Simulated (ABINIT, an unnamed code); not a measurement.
# A GW chain in ABINIT: BN (P6_3/mmc), part 2 of 3

Aim: the G0W0 gap of BN (P6_3/mmc) on PBE, step by step.

ABINIT 10.8.3; PBE and many-body steps on it, plane waves. Known limits of the many-body steps: not at the basis limit; coarse k mesh.

So far. Step 2 (Ground state): The gap is indirect, with the least direct gap 0.24 eV higher.

## 3. Bands along the symmetry lines

Level of this step: DFT, PBE, plane waves, norm-conserving pseudopotentials (ABINIT).

Levels along a band path, at the cheap level, show where the edges lie and whether the meshes to come will hold them.

File run.abi:

```
acell 3*1.0 Angstrom
rprim 
  2.503989999987 0.000000000003 0.000000000000
  -1.251994999996 2.168518950810 0.000000000000
  0.000000000000 0.000000000000 6.661200000000
ntypat 2
znucl 5 7
natom 4
typat 1 1 2 2
xred 
  0.333333333333 0.666666666667 0.250000000000
  0.666666666667 0.333333333333 0.750000000000
  0.333333333333 0.666666666667 0.750000000000
  0.666666666667 0.333333333333 0.250000000000
pp_dirpath "pseudos"
pseudos "B.upf, N.upf"
ecut 36
iscf -2
irdden 1
kptopt 0
nkpt 75
kpt 
  0.00000000 0.00000000 0.00000000
  0.06250000 0.00000000 0.00000000
  0.12500000 0.00000000 0.00000000
  0.18750000 0.00000000 0.00000000
  0.25000000 0.00000000 0.00000000
  0.31250000 0.00000000 0.00000000
  0.37500000 0.00000000 0.00000000
  0.43750000 0.00000000 0.00000000
  0.50000000 0.00000000 0.00000000
  0.47916667 0.04166667 0.00000000
  0.45833333 0.08333333 0.00000000
  0.43750000 0.12500000 0.00000000
  0.41666666 0.16666666 0.00000000
  0.39583333 0.20833333 0.00000000
  0.37500000 0.25000000 0.00000000
  0.35416666 0.29166666 0.00000000
  0.33333333 0.33333333 0.00000000
  0.29166666 0.29166666 0.00000000
  0.25000000 0.25000000 0.00000000
  0.20833333 0.20833333 0.00000000
  0.16666666 0.16666666 0.00000000
  0.12500000 0.12500000 0.00000000
  0.08333333 0.08333333 0.00000000
  0.04166667 0.04166667 0.00000000
  0.00000000 0.00000000 0.00000000
  0.00000000 0.00000000 0.06250000
  0.00000000 0.00000000 0.12500000
  0.00000000 0.00000000 0.18750000
  0.00000000 0.00000000 0.25000000
  0.00000000 0.00000000 0.31250000
  0.00000000 0.00000000 0.37500000
  0.00000000 0.00000000 0.43750000
  0.00000000 0.00000000 0.50000000
  0.06250000 0.00000000 0.50000000
  0.12500000 0.00000000 0.50000000
  0.18750000 0.00000000 0.50000000
  0.25000000 0.00000000 0.50000000
  0.31250000 0.00000000 0.50000000
  0.37500000 0.00000000 0.50000000
  0.43750000 0.00000000 0.50000000
  0.50000000 0.00000000 0.50000000
  0.47916667 0.04166667 0.50000000
  0.45833333 0.08333333 0.50000000
  0.43750000 0.12500000 0.50000000
  0.41666666 0.16666666 0.50000000
  0.39583333 0.20833333 0.50000000
  0.37500000 0.25000000 0.50000000
  0.35416666 0.29166666 0.50000000
  0.33333333 0.33333333 0.50000000
  0.29166666 0.29166666 0.50000000
  0.25000000 0.25000000 0.50000000
  0.20833333 0.20833333 0.50000000
  0.16666666 0.16666666 0.50000000
  0.12500000 0.12500000 0.50000000
  0.08333333 0.08333333 0.50000000
  0.04166667 0.04166667 0.50000000
  0.00000000 0.00000000 0.50000000
  0.50000000 0.00000000 0.50000000
  0.50000000 0.00000000 0.43750000
  0.50000000 0.00000000 0.37500000
  0.50000000 0.00000000 0.31250000
  0.50000000 0.00000000 0.25000000
  0.50000000 0.00000000 0.18750000
  0.50000000 0.00000000 0.12500000
  0.50000000 0.00000000 0.06250000
  0.50000000 -0.00000000 0.00000000
  0.33333333 0.33333333 0.50000000
  0.33333333 0.33333333 0.43750000
  0.33333333 0.33333333 0.37500000
  0.33333333 0.33333333 0.31250000
  0.33333333 0.33333333 0.25000000
  0.33333333 0.33333333 0.18750000
  0.33333333 0.33333333 0.12500000
  0.33333333 0.33333333 0.06250000
  0.33333333 0.33333333 0.00000000
istwfk *1
nband 15
nbdbuf 2
tolwfr 1e-08
nstep 40
prtwf 0
prtvol 0
indata_prefix "in"
outdata_prefix "out"
tmpdata_prefix "tmp"
```

Command:

```bash
OMP_NUM_THREADS=1 mpirun -n 8 abinit run.abi > log
```

Numbers of over 12 decimals in the logs are rounded to 6 here.

Log:

```text
.Version 10.8.3 of ABINIT. v10.8.2 released Aug 2026.

 Symmetries : space group P6_3/m m c (#194); Bravais hP (primitive hexag.)
[... echo of the input left out ...]
== DATASET  1 ==================================================================
-   mpi_nproc: 8, omp_nthreads: 1 (-1 if OMP is not activated)

--- !DatasetInfo
iteration_state: {dtset: 1, }
dimensions: {natom: 4, nkpt: 75, mband: 15, nsppol: 1, nspinor: 1, nspden: 1, mpw: 2550, }
cutoff_energies: {ecut:  36.0, pawecutdg:  -1.0, }
electrons: {nelect:   1.60000000E+01, charge:   0.00000000E+00, occopt:   1.00000000E+00, tsmear:   1.00000000E-02, }

 Real(R)+Recip(G) space primitive vectors, cartesian coordinates (Bohr,Bohr^-1):
 R(1)=  4.7318553  0.0000000  0.0000000  G(1)=  0.2113336  0.1220135  0.0000000
 R(2)= -2.3659277  4.0979069  0.0000000  G(2)=  0.0000000  0.2440270  0.0000000
 R(3)=  0.0000000  0.0000000 12.5878437  G(3)=  0.0000000  0.0000000  0.0794417
 Unit cell volume ucvol=  2.4408713E+02 bohr^3
 Angles (23,13,12)=  9.00000000E+01  9.00000000E+01  1.20000000E+02 degrees

 getcut: wavevector=  0.0000  0.0000  0.0000  ngfft=  27  27  72
         ecut(hartree)=     36.000   => boxcut(ratio)=   2.03635

--- Pseudopotential description ------------------------------------------------
- B Generated using ONCVPSP code by D. R. Hamann
-  5.00000   3.00000  171031                  znucl, zion, pspdat
12 -101130 1 -1 1534                          pspcod,pspxc,lmax,lloc,mmax
     nproj     2     2
  pspatm : epsatm=    3.38844616
         --- l  ekb(1:nproj) -->
             0    8.382104    1.234201
             1   -3.719492   -0.867526
 pspatm: atomic psp has been read  and splines computed

- N Generated using ONCVPSP code by D. R. Hamann
-  7.00000   5.00000  171031                  znucl, zion, pspdat
12 -101130 1 -1 1058                          pspcod,pspxc,lmax,lloc,mmax
     nproj     2     2
  pspatm : epsatm=    5.20977870
         --- l  ekb(1:nproj) -->
             0    7.494509    0.636305
[...]
pspatm: atomic psp has been read  and splines computed

--------------------------------------------------------------------------------

================================================================================
 prteigrs : about to open file out_EIG
 Non-SCF case, kpt    1 (  0.00000  0.00000  0.00000), residuals and eigenvalues=
  7.45E-09  2.65E-09  7.13E-09  5.49E-09  2.84E-09  5.95E-09  3.22E-09  7.36E-09
  6.95E-09  9.17E-09  8.78E-09  7.72E-09  3.68E-09  2.18E-08  1.34E-07
 -5.5113E-01 -5.4056E-01 -1.2541E-01 -4.8692E-02  5.2893E-02  5.2893E-02
  5.4228E-02  5.4228E-02  2.9607E-01  4.7939E-01  5.3012E-01  5.3012E-01
[...]
Non-SCF case, kpt    2 (  0.06250  0.00000  0.00000), residuals and eigenvalues=
  6.26E-09  6.15E-09  7.26E-09  3.02E-09  9.24E-09  6.65E-09  3.22E-09  5.32E-09
[...]
Non-SCF case, kpt   74 (  0.33333  0.33333  0.06250), residuals and eigenvalues=
[...]
Non-SCF case, kpt   75 (  0.33333  0.33333  0.00000), residuals and eigenvalues=
[...]
-4.1083E-01 -4.1083E-01 -1.9113E-01 -1.8540E-01 -1.6050E-01 -1.6050E-01
  9.9405E-02  9.9405E-02  2.8146E-01  2.8146E-01  5.0131E-01  5.8896E-01
[...]
--- !ResultsGS
iteration_state: {dtset: 1, }
comment   : Summary of ground state results
lattice_vectors:
- [  4.7318553,   0.0000000,   0.0000000, ]
- [ -2.3659277,   4.0979069,   0.0000000, ]
- [  0.0000000,   0.0000000,  12.5878437, ]
lattice_lengths: [   4.73186,    4.73186,   12.58784, ]
lattice_angles: [ 90.000,  90.000, 120.000, ] # degrees, (23, 13, 12)
lattice_volume:   2.4408713E+02
convergence: {deltae:  0.000E+00, res2:  0.000E+00, residm:  9.993E-09, diffor:  0.000E+00, }
etotal    :  -2.68146806E+01
entropy   :   0.00000000E+00
fermie    :   1.02225798E-01
cartesian_stress_tensor: null
pressure_GPa: null
xred      :
- [  3.3333E-01,   6.6667E-01,   2.5000E-01,  B]
- [  6.6667E-01,   3.3333E-01,   7.5000E-01,  B]
- [  3.3333E-01,   6.6667E-01,   7.5000E-01,  N]
- [  6.6667E-01,   3.3333E-01,   2.5000E-01,  N]
cartesian_forces: null
force_length_stats: {min: null, max: null, mean: null, }

 Integrated electronic density in atomic spheres:
 ------------------------------------------------
 Atom  Sphere_radius  Integrated_density
[...]
================================================================================

 ----iterations are completed or convergence reached----

 Mean square residual over all n,k,spin=   55.685E-10; max=  99.928E-10
 reduced coordinates (array xred) for    4 atoms
[...]
0.333333333333      0.666666666667      0.750000000000
       0.666666666667      0.333333333333      0.250000000000

 cartesian coordinates (angstrom) at end:
    1     -1.67e-12     1.445679     1.665300
    2      1.251995     0.722840     4.995900
    3     -1.67e-12     1.445679     4.995900
    4      1.251995     0.722840     1.665300
 length scales=  1.889726125908  1.889726125908  1.889726125908 bohr
              =  1.000000000000  1.000000000000  1.000000000000 angstroms
 prteigrs : about to open file out_EIG
 Eigenvalues (hartree) for nkpt=  75  k points:
 kpt#   1, nband= 15, wtk=  1.00000, kpt=  0.0000  0.0000  0.0000 (reduced coord)
[...]
kpt#   2, nband= 15, wtk=  1.00000, kpt=  0.0625  0.0000  0.0000 (reduced coord)
[...]
kpt#   3, nband= 15, wtk=  1.00000, kpt=  0.1250  0.0000  0.0000 (reduced coord)
[...]
kpt#  74, nband= 15, wtk=  1.00000, kpt=  0.3333  0.3333  0.0625 (reduced coord)
  -0.41083   -0.41083   -0.19107   -0.18546   -0.16051   -0.16051    0.09951    0.09951
   0.28117    0.28117    0.50205    0.58978    0.58978    0.61867    0.71954
 kpt#  75, nband= 15, wtk=  1.00000, kpt=  0.3333  0.3333  0.0000 (reduced coord)
  -0.41083   -0.41083   -0.19113   -0.18540   -0.16050   -0.16050    0.09941    0.09941
   0.28146    0.28146    0.50131    0.58896    0.58896    0.62103    0.71800

== END DATASET(S) ==============================================================
================================================================================

 -outvars: echo values of variables after computation  --------
            nband          15
             nkpt          75
          spgroup         194
 [... the other variables as echoed above ...]

 Calculation completed.
```

This step gave:

```yaml
gap: 4.292 eV
k_of_the_valence_top: 0.3542, 0.2917, 0
k_of_the_conduction_bottom: 0.5, 0, 0
least_direct_gap: 4.669 eV
```

The gap is 4.292 eV, −0.138 eV from the run before at this level.

Electronic bands along the path, in eV, zero at the top of the highest filled band; v1 is the highest filled band, c1 the lowest empty one:

```csv
point,v4,v3,v2,v1,c1,c2,c3,c4
Γ,-1.37,-1.37,-1.33,-1.33,5.25,10.24,11.62,11.62
halfway,-4.58,-3.00,-2.94,-2.69,7.09,8.77,9.30,10.64
M,-4.19,-4.12,-1.45,-0.46,4.29,5.64,9.58,10.03
halfway,-5.53,-5.46,-1.01,-0.19,4.52,5.46,11.26,12.05
K,-7.17,-7.17,-0.10,-0.10,4.85,4.85,10.84,13.22
halfway,-4.06,-3.96,-3.91,-2.24,7.76,8.37,8.44,12.28
Γ,-1.37,-1.37,-1.33,-1.33,5.25,10.24,11.62,11.62
halfway,-1.36,-1.36,-1.33,-1.33,5.94,9.36,11.64,11.64
A,-1.35,-1.35,-1.35,-1.35,7.59,7.59,11.68,11.68
halfway,-3.71,-3.71,-2.97,-2.97,8.18,8.18,10.32,10.32
L,-4.16,-4.16,-0.94,-0.94,4.75,4.75,9.98,9.98
halfway,-5.50,-5.50,-0.57,-0.57,4.80,4.80,11.95,11.95
H,-7.18,-7.18,-0.02,-0.02,4.65,4.65,12.05,12.05
halfway,-3.94,-3.94,-3.21,-3.21,7.96,7.96,10.84,10.84
A,-1.35,-1.35,-1.35,-1.35,7.59,7.59,11.68,11.68
jump to L,-4.16,-4.16,-0.94,-0.94,4.75,4.75,9.98,9.98
halfway,-4.18,-4.13,-1.30,-0.59,4.38,5.33,9.75,10.03
M,-4.19,-4.12,-1.45,-0.46,4.29,5.64,9.58,10.03
jump to H,-7.18,-7.18,-0.02,-0.02,4.65,4.65,12.05,12.05
halfway,-7.18,-7.18,-0.06,-0.06,4.75,4.75,11.15,13.30
K,-7.17,-7.17,-0.10,-0.10,4.85,4.85,10.84,13.22
```

## 4. Empty states on the mesh, 6×6×4 mesh, 86 bands

The sums over transitions need many empty states on a uniform mesh; this step solves for them.

File run.abi:

```
acell 3*1.0 Angstrom
rprim 
  2.503989999987 0.000000000003 0.000000000000
  -1.251994999996 2.168518950810 0.000000000000
  0.000000000000 0.000000000000 6.661200000000
ntypat 2
znucl 5 7
natom 4
typat 1 1 2 2
xred 
  0.333333333333 0.666666666667 0.250000000000
  0.666666666667 0.333333333333 0.750000000000
  0.333333333333 0.666666666667 0.750000000000
  0.666666666667 0.333333333333 0.250000000000
pp_dirpath "pseudos"
pseudos "B.upf, N.upf"
ecut 36
ngkpt 6 6 4
nshiftk 1
shiftk 0 0 0
kptopt 1
chksymbreak 0
irdden 1
istwfk *1
nband 86
prtvol 0
optdriver 6
gwr_task "HDIAGO"
paral_kgb 0
occopt 1
indata_prefix "in"
outdata_prefix "out"
tmpdata_prefix "tmp"
```

Log:

```text
[banner, memory and clock lines left out]
.Version 10.8.3 of ABINIT. v10.8.2 released Aug 2026.

 Symmetries : space group P6_3/m m c (#194); Bravais hP (primitive hexag.)
[... echo of the input left out ...]
== DATASET  1 ==================================================================
-   mpi_nproc: 8, omp_nthreads: 1 (-1 if OMP is not activated)

--- !DatasetInfo
iteration_state: {dtset: 1, }
dimensions: {natom: 4, nkpt: 21, mband: 86, nsppol: 1, nspinor: 1, nspden: 1, mpw: 2542, }
cutoff_energies: {ecut:  36.0, pawecutdg:  -1.0, }
electrons: {nelect:   1.60000000E+01, charge:   0.00000000E+00, occopt:   1.00000000E+00, tsmear:   1.00000000E-02, }

.Using double precision arithmetic; gwpc =  8

- Reading GS density from: in_DEN

--- Pseudopotential description ------------------------------------------------
- B Generated using ONCVPSP code by D. R. Hamann
-  5.00000   3.00000  171031                  znucl, zion, pspdat
12 -101130 1 -1 1534                          pspcod,pspxc,lmax,lloc,mmax
     nproj     2     2
  pspatm : epsatm=    3.38844616
         --- l  ekb(1:nproj) -->
             0    8.382104    1.234201
             1   -3.719492   -0.867526
 pspatm: atomic psp has been read  and splines computed

- N Generated using ONCVPSP code by D. R. Hamann
-  7.00000   5.00000  171031                  znucl, zion, pspdat
12 -101130 1 -1 1058                          pspcod,pspxc,lmax,lloc,mmax
     nproj     2     2
  pspatm : epsatm=    5.20977870
         --- l  ekb(1:nproj) -->
             0    7.494509    0.636305
             1   -4.293905   -1.006988
 pspatm: atomic psp has been read  and splines computed

   2.75143196E+02                                ecore*ucvol(ha*bohr**3)

 Total charge density [el/Bohr^3]
)     Maximum=    5.7942E-01  at reduced coord.    0.4074    0.8148    0.7500
)     Minimum=    2.2343E-03  at reduced coord.    0.0000    0.0000    0.0000
   Integrated=    1.6000E+01

 === KS gaps after direct diagonalization ===
 Indirect band gap semiconductor
 Fundamental gap:     4.314 (eV)
   VBM:     2.782 (eV) at k: [ 3.3333E-01,  3.3333E-01,  5.0000E-01]
   CBM:     7.096 (eV) at k: [ 5.0000E-01,  0.0000E+00,  0.0000E+00]
 Direct gap:         4.670 (eV) at k: [ 3.3333E-01,  3.3333E-01,  5.0000E-01]

== END DATASET(S) ==============================================================

 -outvars: echo values of variables after computation  --------
           etotal      0.0000000000E+00
            nband          86
             nkpt          21
          spgroup         194
 [... the other variables as echoed above ...]

 Calculation completed.
```

This step gave:

```yaml
gap: 4.314 eV
k_of_the_valence_top: 0.3333, 0.3333, 0.5
k_of_the_conduction_bottom: 0.5, 0, 0
least_direct_gap: 4.670 eV
k_points_computed: 21
lowest_point_of_the_top_converged_band_above_the_valence_top: 76.5560 eV
```

On this mesh the gap is 4.314 eV.

## 5. Screening, 6×6×4 mesh, 78 bands, screening to 149.7 eV

The RPA dielectric matrix is built and inverted for each q.

This step: RPA screening on PBE, plane waves, norm-conserving pseudopotentials.

run.abi: that of step 4 with these lines changed.

```diff
@@ -22,10 +22,11 @@
 chksymbreak 0
-irdden 1
 istwfk *1
-nband 86
-prtvol 0
-optdriver 6
-gwr_task "HDIAGO"
-paral_kgb 0
 occopt 1
+irdwfk 1
+optdriver 3
+nband 78
+ecuteps 5.5
+inclvkb 2
+awtr 1
+symchi 1
 indata_prefix "in"
```

Log:

```text
.Version 10.8.3 of ABINIT. v10.8.2 released Aug 2026.

 Symmetries : space group P6_3/m m c (#194); Bravais hP (primitive hexag.)
[... echo of the input left out ...]
== DATASET  1 ==================================================================
-   mpi_nproc: 8, omp_nthreads: 1 (-1 if OMP is not activated)

--- !DatasetInfo
iteration_state: {dtset: 1, }
dimensions: {natom: 4, nkpt: 21, mband: 78, nsppol: 1, nspinor: 1, nspden: 1, mpw: 2542, }
cutoff_energies: {ecut:  36.0, pawecutdg:  -1.0, }
electrons: {nelect:   1.60000000E+01, charge:   0.00000000E+00, occopt:   1.00000000E+00, tsmear:   1.00000000E-02, }

 SCREENING: Calculation of the susceptibility and dielectric matrices

 Based on a program developped by R.W. Godby, V. Olevano, G. Onida, and L. Reining.
 Incorporated in ABINIT by V. Olevano, G.-M. Rignanese, and M. Torrent.
.Using double precision arithmetic ; gwpc =  8

[... cell and pseudopotentials left out ...]
--------------------------------------------------------------------------------

 ==== K-mesh for the wavefunctions ====
 Number of points in the irreducible wedge :    21
[... list of points left out ...]
 Together with 24 symmetry operations and time-reversal symmetry
 yields   144 points in the full Brillouin Zone.

 ==== Q-mesh for the screening function ====
 Number of points in the irreducible wedge :    21
[... list of points left out ...]
 Together with 24 symmetry operations and time-reversal symmetry
 yields   144 points in the full Brillouin Zone.

 setmesh: FFT mesh size selected  =    15x   15x   48
          total number of points  =        10800

 vcoul_init : cutoff-mode = AUXILIARY_FUNCTION
 q-points for optical limit:   1
     1)      0.000010    0.000020    0.000030

- screening: taking advantage of time-reversal symmetry
- Maximum band index for partially occupied states nbvw = 8
- Remaining bands to be divided among processors   nbcw = 70
- Number of bands treated by each node ~8

 Number of electrons calculated from density =   16.0000; Expected =   16.0000
 average of density, n =  0.065550
 r_s =    1.5386
 omega_plasma =   24.6969 [eV]

 calculating chi0 at frequencies [eV] :
  1    0.000000E+00    0.000000E+00
  2    0.000000E+00    2.469694E+01

--------------------------------------------------------------------------------
  q-point number  1        q = ( 0.000000, 0.000000, 0.000000) [r.l.u.]
--------------------------------------------------------------------------------
[... chi0 elements left out ...]
 For q-point:  0.000010 0.000020 0.000030
  dielectric constant =   4.2302
  dielectric constant without local fields =   4.5477

  Average fulfillment of the sum rule on Im[epsilon] for q-point    1 :     79.62  [%]
[... wings left out ...]
  q-point number  2        q = ( 0.166667, 0.000000, 0.000000) [r.l.u.]
--------------------------------------------------------------------------------
[... chi0 elements left out ...]
  Average fulfillment of the sum rule on Im[epsilon] for q-point    2 :     87.31  [%]

 [... 19 further q-points ...]
```

Numbers from this step:

- ε∞ with local fields, on this mesh, along the program's q direction: 4.230
- the same without local fields: 4.548
- plasma frequency: 24.70 eV
- plane waves in the screening matrix: 151

Local fields lower ε∞ by 7 %. On a Γ-centred mesh this coarse the value itself is usually too large, while a short band sum pulls it down.

(Part 2 of 3 ends here.)

[Paths, hosts, dates, memory and timing lines, banners, echoed tables and standing remarks are left out of the program output.]

[Logs are printed without paths, hosts, clocks, repeated set-up lines and the standing remarks that a program may print on its own settings, such as how far it seeks lower states.]

[Runs of the session that timed out or met a known fault of the program may be left out.]

[Hosts, paths, dates, database ids (printed as entryN), source tags and the programs' standing remarks are cut or masked in the printed files.]

[G0W0 gaps are taken among the corrected bands and points alone; a level outside them can change the order at an edge.]

[Where the unnamed code stands beside ABINIT at settings called matched, ABINIT's density can come from a denser mesh and the files from another edition; pairs whose starting gaps differed by over 0.03 eV were left out, so agreement reads better than it is.]
